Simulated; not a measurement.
**EuSnP: parallel and opposed starts**

Wanted: the moments of EuSnP and the energy of each order that was tried.

Program: an electronic-structure code. Level of theory: PBEsol with U = 6 eV on Eu f; plane-wave spin-polarised DFT, collinear, default PAW files, self-consistent single point. Results are calculated unless marked as measured.

Most raw output is cut from this account.

## 1. The structure

It takes space group P4/nmm (No. 129, tetragonal). Conventional cell: a = 4.278 Å, b = 4.278 Å, c = 8.762 Å, α = 90.00°, β = 90.00°, γ = 90.00°. Nearest to Eu lie 5 P at 2.96 to 3.03 Å. Sn has 1 P at 2.45 Å nearest. P has 1 Sn at 2.45 Å and 5 Eu at 2.96 to 3.03 Å nearest. Farther neighbours are not listed.

## 2. Order 1, typed as ferro ++

The first start has every moment pointing the same way.

input.yaml reads:

```yaml
crystal:
  lattice:
    - [4.2783, 0.0, 0.0]
    - [0.0, 4.2783, 0.0]
    - [0.0, 0.0, 8.762]
  atoms:
    - { symbol: Eu, position: [0.5, 0.0, 0.83066], spin: 7.0 }
    - { symbol: Eu, position: [0.0, 0.5, 0.16934], spin: 7.0 }
    - { symbol: Sn, position: [0.5, 0.0, 0.44808] }
    - { symbol: Sn, position: [0.0, 0.5, 0.55192] }
    - { symbol: P, position: [0.5, 0.0, 0.1681] }
    - { symbol: P, position: [0.0, 0.5, 0.8319] }
magnetization:
  spin_polarized: true
kpoints:
  mp_grid: { grid: [10, 10, 6] }
hamiltonian:
  xc: pbesol
  hubbard:
    sites: [{ species: Eu, l: f, u_eff: 6.0 }]
    projectors: ortho-atomic
scf:
  occupations: { method: fermi_dirac, width: 0.1 }
checkpoint:
  write: ground.run
  compress: false
  write_wavefunctions: false
  write_every: 100000
```

Command:

```console
dft run input.yaml --threads 8 --pin off --max-ram 15360MiB --backend cpu --events-out ev --progress --plain --runs-dir out
```

It took 48 s on 8 threads of Intel Xeon at 2.70GHz, shared host; peak memory 1.6 GiB; 5.2 min of CPU time.

Site moment by atom:

```
atom  site moment (μB)
 Eu1              6.84
 Eu2              6.84
 Sn3             -0.01
 Sn4             -0.01
  P5             -0.06
  P6             -0.06
```

The run ends ferromagnetic, with moments up to 6.84 μB.

## 3. Run 2 (antiferro +−)

Opposed moments come next; the k mesh has the same density, so that energies compare.

input.yaml, as its differences from that of step 2:

```diff
@@ -7,3 +7,3 @@
     - { symbol: Eu, position: [0.5, 0.0, 0.83066], spin: 7.0 }
-    - { symbol: Eu, position: [0.0, 0.5, 0.16934], spin: 7.0 }
+    - { symbol: Eu, position: [0.0, 0.5, 0.16934], spin: -7.0 }
     - { symbol: Sn, position: [0.5, 0.0, 0.44808] }
```

Run time: 56 s. Hardware: 8 threads; peak memory 1.7 GiB; 6.6 min of CPU time.

Site moment by atom:

```
atom  site moment (μB)
 Eu1              6.84
 Eu2             -6.84
 Sn3              0.00
 Sn4              0.00
  P5              0.04
  P6             -0.04
```

The run ends antiferromagnetic, with moments up to 6.84 μB, 1.40 meV an atom above the first run in free energy.

## 4. Start 3: antiferro q=(1/2,1/2,0) +−+−

Wavevectors q are in fractions of the reciprocal vectors of the first cell as typed.

This order needs a doubled cell of 12 atoms.

input.yaml, the sections that differ from step 3:

```yaml
crystal:
  lattice:
    - [8.5566, 0.0, 0.0]
    - [4.2783, 4.2783, 0.0]
    - [0.0, 0.0, 8.762]
  atoms:
    - { symbol: Eu, position: [0.25, 0.0, 0.83066], spin: 7.0 }
    - { symbol: Eu, position: [0.75, 0.0, 0.83066], spin: -7.0 }
    - { symbol: Eu, position: [0.75, 0.5, 0.16934], spin: 7.0 }
    - { symbol: Eu, position: [0.25, 0.5, 0.16934], spin: -7.0 }
    - { symbol: Sn, position: [0.25, 0.0, 0.44808] }
    - { symbol: Sn, position: [0.75, 0.0, 0.44808] }
    - { symbol: Sn, position: [0.75, 0.5, 0.55192] }
    - { symbol: Sn, position: [0.25, 0.5, 0.55192] }
    - { symbol: P, position: [0.25, 0.0, 0.1681] }
    - { symbol: P, position: [0.75, 0.0, 0.1681] }
    - { symbol: P, position: [0.75, 0.5, 0.8319] }
    - { symbol: P, position: [0.25, 0.5, 0.8319] }
kpoints:
  mp_grid: { grid: [5, 10, 6] }
# magnetization, hamiltonian, scf, checkpoint: as in step 3
```

Run time: 2.5 min. Hardware: 8 threads; peak memory 4.6 GiB.

Site moment by atom:

| atom | site moment (μB) |
| --- | --- |
| Eu1 | 6.84 |
| Eu2 | -6.84 |
| Eu3 | 6.84 |
| Eu4 | -6.84 |
| Sn5 | 0.00 |
| Sn6 | 0.00 |
| Sn7 | 0.00 |
| Sn8 | 0.00 |
| P9 | -0.02 |
| P10 | 0.02 |
| P11 | -0.02 |
| P12 | 0.02 |

The run ends antiferromagnetic, with moments up to 6.84 μB, 1.85 meV an atom above the first run in free energy.

## 5. Start 4: antiferro q=(0,1/2,0) +−+−

A self-consistent run from these starting moments shows which magnetic state they lead to.

This order needs a doubled cell of 12 atoms.

This run holds the same structure in another cell (a 8.557 → 4.278 Å, b 6.050 → 8.557 Å, γ 45.0 → 90.0°).

input.yaml, the sections that differ from step 4:

```yaml
crystal:
  lattice:
    - [4.2783, 0.0, 0.0]
    - [0.0, 8.5566, 0.0]
    - [0.0, 0.0, 8.762]
  atoms:
    - { symbol: Eu, position: [0.5, 0.0, 0.83066], spin: 7.0 }
    - { symbol: Eu, position: [0.5, 0.5, 0.83066], spin: -7.0 }
    - { symbol: Eu, position: [0.0, 0.25, 0.16934], spin: 7.0 }
    - { symbol: Eu, position: [0.0, 0.75, 0.16934], spin: -7.0 }
    - { symbol: Sn, position: [0.5, 0.0, 0.44808] }
    - { symbol: Sn, position: [0.5, 0.5, 0.44808] }
    - { symbol: Sn, position: [0.0, 0.25, 0.55192] }
    - { symbol: Sn, position: [0.0, 0.75, 0.55192] }
    - { symbol: P, position: [0.5, 0.0, 0.1681] }
    - { symbol: P, position: [0.5, 0.5, 0.1681] }
    - { symbol: P, position: [0.0, 0.25, 0.8319] }
    - { symbol: P, position: [0.0, 0.75, 0.8319] }
kpoints:
  mp_grid: { grid: [10, 5, 6] }
# magnetization, hamiltonian, scf, checkpoint: as in step 4
```

Elapsed: 4.9 min, on 8 threads; peak memory 5.4 GiB.

The run ends antiferromagnetic, with moments up to 6.85 μB, 0.212 meV an atom above the first run in free energy.

## 6. Ranking

Lowest of the starts tried; no proof of the ground state. Ranking, by row:

| typed order | final state | order kept | energy over the lowest (meV an atom) | energy (meV a magnetic atom) | largest moment (μB) | net moment (μB a cell) | atoms |
| --- | --- | --- | --- | --- | --- | --- | --- |
| ferro ++ | ferromagnetic | yes | 0 | 0 | 6.838 | 13.89 | 6 |
| antiferro q=(0,1/2,0) +-+- | antiferromagnetic | yes | 0.212 | 0.636 | 6.846 | 0 | 12 |
| antiferro +- | antiferromagnetic | yes | 1.402 | 4.207 | 6.837 | 0 | 6 |
| antiferro q=(1/2,1/2,0) +-+- | antiferromagnetic | yes | 1.85 | 5.55 | 6.838 | 0 | 12 |

## 7. Against a Heisenberg model

Couplings from a run on the lowest state (constrained moments), the nearest shells, then any above a tenth of the largest J:

```csv
pair,distance (Å),mean J (meV),range within the shell (meV)
Eu–Eu,4.24,0.658,0
Eu–Eu,4.28,0.516,0
Eu–Eu,6.05,-0.443,0
Eu–Eu,6.54,0.0633,0
Eu–Eu,7.39,-0.0176,0
Eu–Eu,8.56,2.6e-4,0
Eu–Eu,8.76,-0.106,0
Eu–Eu,8.91,-0.0300,0
```

With E = −Σ J e·e over ordered pairs, summed pair by pair out to 10.77 Å, the orders cost (meV a magnetic atom):

```csv
typed order,self-consistent,from the couplings
ferro ++,0.0,0.0
"antiferro q=(0,1/2,0) +-+-",0.6,1.1
antiferro +-,4.2,4.7
"antiferro q=(1/2,1/2,0) +-+-",5.5,6.2
```

## 8. Outcome

```json
{"lowest state found": "ferromagnetic (typed ferro ++)", "largest site moment in that state": "6.84 μB", "net moment a cell in that state": "13.9 μB", "next state": "antiferromagnetic, 0.636 meV a magnetic atom higher"}
```

What this shows: Of the runs that finished, the ferromagnetic state from the start «ferro ++» lies lowest, with moments up to 6.84 μB, 0.64 meV a magnetic atom below the next, an antiferromagnetic state. The two lowest states lie so close that the mesh, the functional or spin–orbit coupling could swap them. The moments on Eu change by no more than 1 % between the orders, so they keep their size. A coupling run on the lowest state with moments reads a negative rotation (-1.7 meV a cell at q = (0.00, 0.25, 0.00) of its cell, a point of a coarse mesh), so another order, collinear or not, may lie lower; for orders in the ranking the self-consistent energies outweigh this reading. The couplings rank the orders as the self-consistent runs do; the largest miss is 0.665 meV, on an order at 5.55 meV. These are free energies at a smearing of 0.1 eV; extrapolated to zero width the step to the next state is 0.377 meV a magnetic atom.

What this leaves open: Only free energies at a smearing of 0.1 eV are compared; with states at the Fermi level the differences shift at zero width. Only 4 distinct end states were reached, which is no proof of the ground state: further patterns and wavevectors are not in the ranking. The cell is a database entry; whether it is the phase that this substance takes at low temperature was not checked, so the results belong to this structure alone. The 4f shell is half filled, so it carries no orbital moment to first order.

[Logs and program files are shortened in this print: banners, set-up blocks, solver, clock and traceback lines can be left out without a mark of their own.]

[Logs are printed without paths, hosts, clocks, repeated set-up lines and the standing remarks that a program may print on its own settings, such as how far it seeks lower states.]

[Hosts, paths, dates, database ids (printed as entryN), source tags and the programs' standing remarks are cut or masked in the printed files.]

[Where a cell is said to come from a database of computed structures, the database is the Materials Project.]
